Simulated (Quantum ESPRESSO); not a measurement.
**NaH (Fm-3m): phonons against volume**

Aim: how the vibrations of NaH shift with volume, and the expansion that follows.

Method: DFT PBEsol, scalar-relativistic, plane waves, GBRV ultrasoft pseudopotentials, in Quantum ESPRESSO 7.5.

### Step 1. The starting structure

It takes space group Fm-3m (No. 225, cubic). The conventional cell has a = 4.880 Å, b = 4.880 Å, c = 4.880 Å, α = 90.00°, β = 90.00°, γ = 90.00°. Na has 6 H at 2.44 Å nearest. H has 6 Na at 2.44 Å nearest. Farther neighbours are not listed.

### Step 2. Probe on a coarse mesh

Before spending time, one coarse run tells the gap and the pressure of the starting cell.

probe.in

```
&control
   calculation = 'scf'
   prefix = 'x'
   outdir = './tmp'
   pseudo_dir = './pseudo'
   tprnfor = .true.
   tstress = .true.
   verbosity = 'high'
/
&system
   ibrav = 0
   nat = 2
   ntyp = 2
   ecutwfc = 45.0
   ecutrho = 270.0
   occupations = 'smearing'
   smearing = 'gaussian'
   degauss = 0.01
/
&electrons
   conv_thr = 1.0d-07
   mixing_beta = 0.7
   electron_maxstep = 100
/
ATOMIC_SPECIES
 Na     22.9898  Na.upf
 H       1.0080  H.upf
CELL_PARAMETERS angstrom
     0.000000000    2.440000000    2.440000000
     2.440000000    0.000000000    2.440000000
     2.440000000    2.440000000    0.000000000
ATOMIC_POSITIONS crystal
 Na     0.000000000   0.000000000   0.000000000
 H      0.500000000   0.500000000   0.500000000
K_POINTS automatic
 6 6 6 0 0 0
```

Started as:

```console
> OMP_NUM_THREADS=1 mpirun -n 8 pw.x -nk 8 -in probe.in > probe.out
```

What it wrote:

```text
Program PWSCF v.7.5

     This program is part of the open-source Quantum ESPRESSO suite
     for quantum simulation of materials; please cite
         "P. Giannozzi et al., J. Phys.:Condens. Matter 21 395502 (2009);
         "P. Giannozzi et al., J. Phys.:Condens. Matter 29 465901 (2017);
         "P. Giannozzi et al., J. Chem. Phys. 152 154105 (2020);
     in publications or presentations arising from this work. More details at

     Message from routine setup:
     using ibrav=0 with symmetry is DISCOURAGED, use correct ibrav instead

     G-vector sticks info
     --------------------
     sticks:   dense  smooth     PW     G-vecs:    dense   smooth      PW
     Sum         793     517    163                14649     7943    1459

     Using Slab Decomposition

     bravais-lattice index     =            0
     lattice parameter (alat)  =       6.5208  a.u.
     unit-cell volume          =     196.0632 (a.u.)^3
     number of atoms/cell      =            2
     number of atomic types    =            2
     number of electrons       =        10.00
     number of Kohn-Sham states=            9
     kinetic-energy cutoff     =      45.0000  Ry
     charge density cutoff     =     270.0000  Ry
     scf convergence threshold =      1.0E-07
     mixing beta               =       0.7000
     number of iterations used =            8  plain     mixing
     Exchange-correlation= SLA  PW   PSX  PSC
                           (   1   4  10   8   0   0   0)

     celldm(1)=   6.520842  celldm(2)=   0.000000  celldm(3)=   0.000000
     celldm(4)=   0.000000  celldm(5)=   0.000000  celldm(6)=   0.000000

     crystal axes: (cart. coord. in units of alat)
               a(1) = (   0.000000   0.707107   0.707107 )
               a(2) = (   0.707107   0.000000   0.707107 )
               a(3) = (   0.707107   0.707107   0.000000 )

     reciprocal axes: (cart. coord. in units 2 pi/alat)
               b(1) = ( -0.707107  0.707107  0.707107 )
               b(2) = (  0.707107 -0.707107  0.707107 )
               b(3) = (  0.707107  0.707107 -0.707107 )

     PseudoPot. # 1 for Na read from file:
     ./pseudo/Na.upf
     Pseudo is Ultrasoft, Zval =  9.0
     Using radial grid of  819 points,  5 beta functions with:
                l(1) =   0
                l(2) =   0
                l(3) =   1
                l(4) =   1
                l(5) =   2
     Q(r) pseudized with  8 coefficients,  rinner =    1.250   1.250   1.250
                                                       1.250   1.250

     PseudoPot. # 2 for H  read from file:
     ./pseudo/H.upf
     Pseudo is Ultrasoft, Zval =  1.0
     Using radial grid of  615 points,  2 beta functions with:
                l(1) =   0
                l(2) =   0
     Q(r) pseudized with  8 coefficients,  rinner =    0.700

     atomic species   valence    mass     pseudopotential
     Na                9.00    22.98980     Na( 1.00)
     H                 1.00     1.00800     H ( 1.00)

     48 Sym. Ops., with inversion, found

                                    s                        frac. trans.

      isym =  1     identity

 cryst.   s( 1) = (     1          0          0      )
                  (     0          1          0      )
                  (     0          0          1      )

 cart.    s( 1) = (  1.0000000 -0.0000000  0.0000000 )
                  ( -0.0000000  1.0000000  0.0000000 )
                  ( -0.0000000  0.0000000  1.0000000 )

      isym =  2     180 deg rotation - cart. axis [0,0,1]

 cryst.   s( 2) = (     0          1         -1      )
                  (     1          0         -1      )
                  (     0          0         -1      )

 cart.    s( 2) = ( -1.0000000  0.0000000  0.0000000 )
                  (  0.0000000 -1.0000000  0.0000000 )
                  (  0.0000000 -0.0000000  1.0000000 )

      isym =  3     180 deg rotation - cart. axis [0,1,0]

 cryst.   s( 3) = (     0         -1          1      )
                  (     0         -1          0      )
                  (     1         -1          0      )

 cart.    s( 3) = ( -1.0000000 -0.0000000 -0.0000000 )
                  (  0.0000000  1.0000000 -0.0000000 )
                  (  0.0000000  0.0000000 -1.0000000 )

      isym =  4     180 deg rotation - cart. axis [1,0,0]

 cryst.   s( 4) = (    -1          0          0      )
                  (    -1          0          1      )
                  (    -1          1          0      )

 cart.    s( 4) = (  1.0000000  0.0000000 -0.0000000 )
                  ( -0.0000000 -1.0000000 -0.0000000 )
                  ( -0.0000000 -0.0000000 -1.0000000 )

      isym =  5     180 deg rotation - cart. axis [1,1,0]

 cryst.   s( 5) = (    -1          0          1      )
[...]
cart.    s( 5) = ( -0.0000000  1.0000000 -0.0000000 )
[...]
isym =  6     180 deg rotation - cart. axis [1,-1,0]

 cryst.   s( 6) = (     0         -1          0      )
[...]
cart.    s( 6) = (  0.0000000 -1.0000000 -0.0000000 )
[...]
isym =  7      90 deg rotation - cart. axis [0,0,-1]

 cryst.   s( 7) = (     0          1          0      )
[...]
cart.    s( 7) = (  0.0000000  1.0000000  0.0000000 )
[...]
isym =  8      90 deg rotation - cart. axis [0,0,1]

 cryst.   s( 8) = (     1          0         -1      )
[...]
cart.    s( 8) = ( -0.0000000 -1.0000000  0.0000000 )
[...]
isym =  9     180 deg rotation - cart. axis [1,0,1]

 cryst.   s( 9) = (    -1          1          0      )
[...]
cart.    s( 9) = (  0.0000000  0.0000000  1.0000000 )
[...]
isym = 10     180 deg rotation - cart. axis [-1,0,1]

 cryst.   s(10) = (     0          0         -1      )
[...]
cart.    s(10) = ( -0.0000000  0.0000000 -1.0000000 )
[...]
isym = 11      90 deg rotation - cart. axis [0,1,0]

 cryst.   s(11) = (     0          0          1      )
[...]
cart.    s(11) = ( -0.0000000 -0.0000000  1.0000000 )
[...]
isym = 12      90 deg rotation - cart. axis [0,-1,0]

 cryst.   s(12) = (     1         -1          0      )
[...]
cart.    s(12) = (  0.0000000 -0.0000000 -1.0000000 )
[...]
isym = 13     180 deg rotation - cart. axis [0,1,1]

 cryst.   s(13) = (     1          0          0      )
[...]
cart.    s(13) = ( -1.0000000  0.0000000 -0.0000000 )
[...]
14.6216

     occupation numbers
     1.0000   1.0000   1.0000   1.0000   1.0000   0.0000   0.0000   0.0000
     0.0000

          k = 0.2357 0.2357-0.2357 (   996 PWs)   bands (ev):

   -49.5255 -21.6481 -21.5908 -21.5908  -1.4081   5.8631  11.2522  13.8124
    13.8125

     occupation numbers
     1.0000   1.0000   1.0000   1.0000   1.0000   0.0000   0.0000   0.0000
     0.0000

          k =-0.3536-0.3536 0.3536 (  1008 PWs)   bands (ev):

   -49.5240 -21.6695 -21.5935 -21.5935  -0.3727   4.0303  10.9616  13.5501
    13.5501

     occupation numbers
     1.0000   1.0000   1.0000   1.0000   1.0000   0.0000   0.0000   0.0000
     0.0000

          k = 0.2357 0.0000-0.0000 (   978 PWs)   bands (ev):

   -49.5280 -21.6040 -21.5902 -21.5902  -2.5088   9.1024  12.9454  13.1221
    13.1221

     occupation numbers
     1.0000   1.0000   1.0000   1.0000   1.0000   0.0000   0.0000   0.0000
     0.0000

          k = 0.3536 0.1179-0.1179 (   992 PWs)   bands (ev):

   -49.5255 -21.6352 -21.5967 -21.5966  -1.5285   6.9628  10.1041  12.3555
    14.1387

     occupation numbers
     1.0000   1.0000   1.0000   1.0000   1.0000   0.0000   0.0000   0.0000
     0.0000

          k =-0.2357-0.4714 0.4714 (  1000 PWs)   bands (ev):

   -49.5235 -21.6599 -21.6056 -21.5982  -0.2778   4.7003   8.9362  12.3939
    13.5566

     occupation numbers
     1.0000   1.0000   1.0000   1.0000   1.0000   0.0000   0.0000   0.0000
     0.0000

          k =-0.1179-0.3536 0.3536 (  1002 PWs)   bands (ev):

   -49.5240 -21.6533 -21.6085 -21.5935  -0.6342   5.3157   8.6701  13.2647
    13.7479

     occupation numbers
     1.0000   1.0000   1.0000   1.0000   1.0000   0.0000   0.0000   0.0000
     0.0000

          k = 0.0000-0.2357 0.2357 (   991 PWs)   bands (ev):

[...]
occupation numbers
[...]
k = 0.4714 0.0000-0.0000 (  1018 PWs)   bands (ev):

[...]
occupation numbers
[...]
k =-0.1179-0.5893 0.5893 (  1004 PWs)   bands (ev):

[...]
occupation numbers
[...]
k =-0.0000-0.4714 0.4714 (   991 PWs)   bands (ev):

[...]
occupation numbers
[...]
k =-0.7071 0.0000 0.0000 (   982 PWs)   bands (ev):

   -49.5220 -21.6604 -21.6124 -21.6124   0.3342   4.8663  10.1741  10.8450
    10.8450

     occupation numbers
     1.0000   1.0000   1.0000   1.0000   1.0000   0.0000   0.0000   0.0000
     0.0000

          k =-0.2357-0.4714 0.7071 (  1013 PWs)   bands (ev):

   -49.5235 -21.6459 -21.6159 -21.6008  -0.5022   6.0546   7.9497  10.8337
    15.5230

     occupation numbers
     1.0000   1.0000   1.0000   1.0000   1.0000   0.0000   0.0000   0.0000
     0.0000

          k =-0.1179-0.3536 0.5893 (   996 PWs)   bands (ev):

   -49.5225 -21.6481 -21.6257 -21.6056   0.2391   5.3423   7.0937  10.0126
    15.5391

     occupation numbers
     1.0000   1.0000   1.0000   1.0000   1.0000   0.0000   0.0000   0.0000
     0.0000

          k =-0.7071 0.2357 0.0000 (   996 PWs)   bands (ev):

   -49.5220 -21.6484 -21.6244 -21.6138   0.4642   5.4746   7.3250   8.9194
    15.1599

     occupation numbers
     1.0000   1.0000   1.0000   1.0000   1.0000   0.0000   0.0000   0.0000
     0.0000

     the Fermi energy is     2.1782 ev

!    total energy              =     -96.34258030 Ry
     estimated scf accuracy    <       0.00000004 Ry
     smearing contrib. (-TS)   =      -0.00000000 Ry
     internal energy E=F+TS    =     -96.34258030 Ry

     The total energy is F=E-TS. E is the sum of the following terms:
     one-electron contribution =     -79.74396741 Ry
     hartree contribution      =      41.08707199 Ry
     xc contribution           =     -14.79046284 Ry
     ewald contribution        =     -42.89522205 Ry

     convergence has been achieved in   5 iterations

     Forces acting on atoms (cartesian axes, Ry/au):

     atom    1 type  1   force =     0.00000000    0.00000000    0.00000000
     atom    2 type  2   force =     0.00000000    0.00000000    0.00000000
     The non-local contrib.  to forces
     atom    1 type  1   force =     0.00000000    0.00000000    0.00000000
     atom    2 type  2   force =     0.00000000    0.00000000   -0.00000000
     The ionic contribution  to forces
     atom    1 type  1   force =    -0.00000000   -0.00000000   -0.00000000
     atom    2 type  2   force =    -0.00000000    0.00000000   -0.00000000
     The local contribution  to forces
     atom    1 type  1   force =     0.00000000    0.00000000   -0.00000000
     atom    2 type  2   force =    -0.00000000    0.00000000    0.00000000
     The core correction contribution to forces
     atom    1 type  1   force =     0.00000000    0.00000000    0.00000000
     atom    2 type  2   force =     0.00000000    0.00000000    0.00000000
     The Hubbard contrib.    to forces
     atom    1 type  1   force =     0.00000000    0.00000000    0.00000000
     atom    2 type  2   force =     0.00000000    0.00000000    0.00000000
     The SCF correction term to forces
     atom    1 type  1   force =     0.00000000    0.00000000    0.00000000
     atom    2 type  2   force =     0.00000000    0.00000000    0.00000000

     Total force =     0.000000     Total SCF correction =     0.000000

     Computing stress (Cartesian axis) and pressure

          total   stress  (Ry/bohr**3)                   (kbar)     P=      -10.04
  -0.00006827  -0.00000000  -0.00000000          -10.04       -0.00       -0.00
  -0.00000000  -0.00006827  -0.00000000           -0.00      -10.04       -0.00
  -0.00000000  -0.00000000  -0.00006827           -0.00       -0.00      -10.04

     kinetic stress (kbar)   8999.58      0.00      0.00
                                0.00   8999.58      0.00
                                0.00      0.00   8999.58

     local   stress (kbar)  25237.39      0.00     -0.00
                                0.00  25237.39     -0.00
                               -0.00     -0.00  25237.39

     nonloc. stress (kbar) -30266.82      0.00     -0.00
                                0.00 -30266.82      0.00
                               -0.00      0.00 -30266.82

     hartree stress (kbar)  10275.80     -0.00      0.00
                               -0.00  10275.80      0.00
                                0.00      0.00  10275.80

     exc-cor stress (kbar)  -3527.98     -0.00      0.00
                               -0.00  -3527.98      0.00
                                0.00      0.00  -3527.98

     corecor stress (kbar)      0.00      0.00      0.00
                                0.00      0.00      0.00
                                0.00      0.00      0.00

     ewald   stress (kbar) -10728.01      0.00      0.00
                                0.00 -10728.01      0.00
                                0.00      0.00 -10728.01

     hubbard stress (kbar)      0.00      0.00      0.00
                                0.00      0.00      0.00
                                0.00      0.00      0.00

     DFT-D   stress (kbar)      0.00      0.00      0.00
[...]
XDM     stress (kbar)      0.00      0.00      0.00
[...]
dft-nl  stress (kbar)      0.00      0.00      0.00
                                0.00      0.00      0.00
                                0.00      0.00      0.00

     TS-vdW  stress (kbar)      0.00      0.00      0.00
                                0.00      0.00      0.00
                                0.00      0.00      0.00

     MDB     stress (kbar)      0.00      0.00      0.00
                                0.00      0.00      0.00
                                0.00      0.00      0.00

     3D-RISM stress (kbar)      0.00      0.00      0.00
                                0.00      0.00      0.00
                                0.00      0.00      0.00

     Writing all to output data dir ./tmp/x.save/ :
     XML data file, charge density, pseudopotentials, collected wavefunctions

   JOB DONE.
```

Elapsed: 2.6 s, on 8 MPI ranks of Intel Xeon at 2.70GHz, shared host.

A gap read on the k-mesh alone can miss the band edges.

Numbers from this step:

- volume per atom: 14.53 Å³
- pressure: -1.004 GPa
- gap on the k-mesh: 3.566 eV

The start is under -1.0 GPa at this level and looks like an insulator or semiconductor on this mesh.

(Continued in part 2 of 8.)

[Logs are printed without paths, hosts, clocks, repeated set-up lines and the standing remarks that a program may print on its own settings, such as how far it seeks lower states.]

[Hosts, paths, dates, database ids (printed as entryN), source tags and the programs' standing remarks are cut or masked in the printed files.]

[A step with changed settings may run another functional than the one named; its input shows which.]

[Of the runs on displaced cells, only some may be shown.]
